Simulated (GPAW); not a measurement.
# Absorbed light in a 50 nm AlAs film: ray optics and the effect of interference

The thickness of an absorbing film in a photodetector is often chosen from a sum over light rays. A film much thinner than the wavelength gives that sum no obvious right to be used. Here it is tried on zinc-blende AlAs, on a transparent substrate and lit at normal incidence, and then set against the full wave solution. The first attempt below contains an error, which a later check exposes and which is then put right.

## From the dielectric function to the index

In a non-magnetic medium a wave of frequency $\omega$ travelling along $z$ obeys

$$\frac{d^2E}{dz^2}+\frac{\omega^2}{c^2}\,\varepsilon E=0,\qquad E=E_0e^{2\pi iNz/\lambda},\qquad N^2=\varepsilon ,$$

where $\lambda$ is the vacuum wavelength. With $N=n+i\kappa$, the real and imaginary parts give $n^2-\kappa^2=\varepsilon_1$ and $2n\kappa=\varepsilon_2$. The moduli give $n^2+\kappa^2=|\varepsilon|$, so

$$n=\sqrt{\frac{|\varepsilon|+\varepsilon_1}{2}},\qquad \kappa=\frac{\varepsilon_2}{2n}.$$

| quantity | symbol | value | unit | origin |
| --- | --- | --- | --- | --- |
| origin of the cell | $\text{cell}$ | measured (diffraction) | – | structure |
| k-point mesh of the calculation | $\mathbf{k}$ | 12×12×12 | – | setting of the run |
| Lorentzian broadening of the spectrum | $\eta$ | 0.1 | eV | setting of the run |
| least direct gap | $E_g^{dir}$ | 1.869 | eV | computed [1] |
| photon energy | $E$ | 2.394 | eV | chosen condition |
| ε₁ at that energy | $\varepsilon_1$ | 16.30 | – | computed [2] |
| ε₂ at that energy | $\varepsilon_2$ | 2.063 | – | computed [2] |
| film thickness | $d$ | 50 | nm | chosen condition |
| refractive index of the substrate | $n_s$ | 1.76 | – | chosen condition |

[1] Computed: GPAW 26.7.0, DFT, LDA, plane-wave PAW (GPAW data sets), scalar-relativistic, bands on a dense mesh at fixed density.

[2] Computed: GPAW 26.7.0, DFT, LDA, plane-wave PAW (GPAW data sets), scalar-relativistic, linear-response TDDFT, optical limit.

Constants: $hc$ = 1239.8 eV nm.

The cell is a measured one, and the starting structure came from the Crystallography Open Database. The numbers follow in order:

$$\lambda=\frac{hc}{E}=\frac{1239.8\ \text{eV nm}}{2.394\ \text{eV}}=517.9\ \text{nm}$$

$$|\varepsilon|=\sqrt{16.30^2+2.063^2}=16.43$$

$$n=\sqrt{\frac{16.43+16.30}{2}}=4.045,\qquad \kappa=\frac{2.063}{2\times4.045}=0.2550$$

## Absorption, first attempt

The wave contains the factor $e^{-2\pi\kappa z/\lambda}$. Reading the absorption coefficient from this exponent, with $1\ \text{nm}^{-1}=10^7\ \text{cm}^{-1}$, gives

$$\alpha=\frac{2\pi\times0.2550}{517.9}\times10^7=30900\ \text{cm}^{-1}.$$

One pass through the film then transmits

$$\tau=e^{-\alpha d}=\exp(-30900\times50\times10^{-7})=0.857.$$

## An energy check

The absorption coefficient must also equal the power lost per volume divided by the power flux. The loss is $\tfrac12\omega\varepsilon_0\varepsilon_2|E|^2$ and the flux is $\tfrac12 n\varepsilon_0c|E|^2$, hence

$$\alpha=\frac{\omega\varepsilon_2}{nc}=\frac{2\pi\varepsilon_2}{n\lambda}=\frac{4\pi\kappa}{\lambda}.$$

So $\alpha\lambda/\kappa$ should be $4\pi$, about 13. The value above gives about 6.3, which is $2\pi$. The exponent used was that of the field, whereas the intensity goes as the square of the field and decays twice as fast. Corrected,

$$\alpha=\frac{4\pi\times0.2550}{517.9}\times10^7=61900\ \text{cm}^{-1},$$

$$\tau=\exp(-61900\times50\times10^{-7})=0.734.$$

The absorption depth $1/\alpha$ is about 0.16 µm, roughly three times the film thickness.

## Reflection at the two faces

At a boundary $E$ and $H$ are continuous, and $H$ is proportional to $NE$, with reversed sign for the returning wave. Thus $1+r=t$ and $N_1(1-r)=N_2t$, which give

$$r=\frac{N_1-N_2}{N_1+N_2},\qquad R=|r|^2.$$

For the front and back faces,

$$R_1=\frac{(4.045-1)^2+0.2550^2}{(4.045+1)^2+0.2550^2}=\frac{9.337}{25.52}=0.366$$

$$R_2=\frac{(4.045-1.76)^2+0.2550^2}{(4.045+1.76)^2+0.2550^2}=\frac{5.286}{33.76}=0.157$$

## The sum over rays

A share $1-R_1$ enters. The first pass absorbs $1-\tau$ of it, and the return pass absorbs $R_2\tau(1-\tau)$. Each further round trip repeats this pair, multiplied by $R_1R_2\tau^2$. Adding intensities gives a geometric series:

$$A=\frac{(1-R_1)(1-\tau)(1+R_2\tau)}{1-R_1R_2\tau^2}.$$

The first pass alone yields

$$A_1=(1-0.366)(1-0.734)=0.169,$$

and all passes yield

$$A=\frac{(1-0.366)(1-0.734)(1+0.157\times0.734)}{1-0.366\times0.157\times0.734^2}=\frac{0.1881}{0.9690}=0.194.$$

## The sum over amplitudes

Let $r_1,t_1$ and $r_2,t_2$ belong to the front and back faces, and let $p=e^{4\pi iNd/\lambda}$ be the factor for a round trip. From inside, the front face reflects with $-r_1$, and the two crossings of it contribute $(1+r_1)(1-r_1)$. Therefore

$$r=r_1+(1-r_1^2)r_2p\sum_{m=0}^{\infty}(-r_1r_2p)^m=\frac{r_1+r_2p}{1+r_1r_2p}.$$

This is Airy's formula. The same series for the transmitted wave gives

$$T=\frac{n_s|t_1t_2|^2|p|}{|1+r_1r_2p|^2}.$$

The optical thickness in half wavelengths is

$$\frac{2nd}{\lambda}=\frac{2\times4.045\times50}{517.9}=0.781,$$

about midway between the quarter-wave case, where the two reflections add, and the half-wave case, where they tend to cancel. Inserting the complex $N$ gives the values below; the last row holds $R$ and $T$ themselves, not the parts of a complex number.

amplitudes for the coherent sum: r = (r₁ + r₂p)/(1 + r₁r₂p), with R = ∣r∣², T = n_s∣t₁t₂∣²∣p∣/∣1 + r₁r₂p∣², t₁ = 1 + r₁, t₂ = 1 + r₂ (from n, κ, d and λ above):

| quantity | real part | imaginary part |
| --- | --- | --- |
| r₁ = (1 − N)/(1 + N) | −0.605 | −0.0200 |
| r₂ = (N − n_s)/(N + n_s) | 0.395 | 0.0266 |
| p = exp(4πiNd/λ) | 0.142 | −0.720 |
| R and T of the film | 0.399 | 0.424 |

The absorbed share is $1-R-T=1-0.399-0.424=0.177$.

## The coating

Airy's formula also describes a lossless layer of index $n_c$ on thick AlAs. At a quarter wave $p=-1$, and inserting the two face amplitudes gives

$$r=\frac{N-n_c^2}{N+n_c^2}.$$

For small $\kappa$ this vanishes at $n_c=\sqrt n$:

$$n_c=\sqrt{4.045}=2.01,\qquad d_c=\frac{\lambda}{4n_c}=\frac{517.9}{4\times2.01}=64.4\ \text{nm}.$$

The neglected $\kappa$ leaves a reflectivity of only about $(\kappa/2n)^2\approx0.001$. On the thin film, however, light returned by the back face still escapes through the coated front, a share of about $R_2\tau^2\approx0.08$ before interference.

## What interference changes

| quantity | by hand | reference | unit | hand value less reference |
| --- | --- | --- | --- | --- |
| absorbed share, all passes | 0.194 | 0.177 (a) | – | +0.017 (+9.6 %) |
| absorbed share, single pass | 0.169 | 0.177 (a) | – | −0.0080 (−4.5 %) |
| front-face reflectivity, against the reflectance of the whole film | 0.366 | 0.399 (a) | – | −0.033 (−8.3 %) |

(a) Exact coherent solution for the same film (Airy's formula with the complex index).

The reference uses the same optical constants, so it tests the addition of rays and not the constants. The ray sum absorbs too much, and the standing wave shows why. At distance $s$ from the back face, neglecting the small imaginary part of $r_2$,

$$|E|^2\propto e^{\alpha s}+R_2e^{-\alpha s}+2r_2\cos\frac{4\pi ns}{\lambda}.$$

The first two terms are the rays; their average over the film is about 1.3. The cosine averages to $\sin\phi/\phi$ with $\phi=4\pi nd/\lambda\approx4.9$, so the third term contributes about −0.16 and lowers absorption by some 12%. Against this, the coherent denominator $|1+r_1r_2p|^2$ is about 0.93 where the rays have 0.97, which raises absorption by about 4%. Together they account for the miss.

The single pass comes closer only because it omits both the back reflection and the interference, whose effects oppose each other. The reflectivity row compares one face with a whole film: the first ray returned from the back, counted as an intensity, carries $(1-R_1)^2R_2\tau^2\approx0.03$, which is about the size of that gap.

## How far this describes real AlAs

The photon lies 0.525 eV above the computed direct edge. LDA commonly places such edges too low by half an electronvolt to more than one, so this green light may well fall below the direct edge of the real crystal. AlAs has an indirect gap, and what would then remain is mainly weak phonon-assisted absorption, which the calculation leaves out. The film would absorb far less than computed. Light truly above the real edge would be bluer, which also shifts the interference phase; excitons would sharpen the onset. Near the edge, $\varepsilon$ at a single energy also depends on the finite k-point mesh and the broadening.

## Use in a detector

The absorbed share sets the upper limit of the photocurrent if each absorbed photon yields one collected carrier pair. A first choice of thickness that tolerates a 20% error in current can bear the ray sum's miss at this thickness, but not the doubt in $\varepsilon_2$, which enters the absorbed share almost in proportion. Before a film is grown to specification, $n$ and $\kappa$ should be measured at the working wavelength and put into the coherent formula. The coating is more forgiving: on thick material, a 10% error in $n_c$ leaves a reflectivity of only about 0.01, provided the layer is still a quarter wave thick.

Measured cost of this study's runs, whether or not they are used above (GPAW, LDA, AlAs, 2 atoms, cutoff 500 eV), all on 1 thread of Arm Neoverse V2, shared host:

| run | k-mesh | local-field cutoff | wall time |
| --- | --- | --- | --- |
| SCF | 7×7×7 | – | 3.5 s |
| states at fixed density | 12×12×12 | – | 49 s |
| dielectric function | 12×12×12 | 80 eV | 5.9 s |

Each time is that of one step. Some steps read the files of earlier runs, which need not all be listed here.
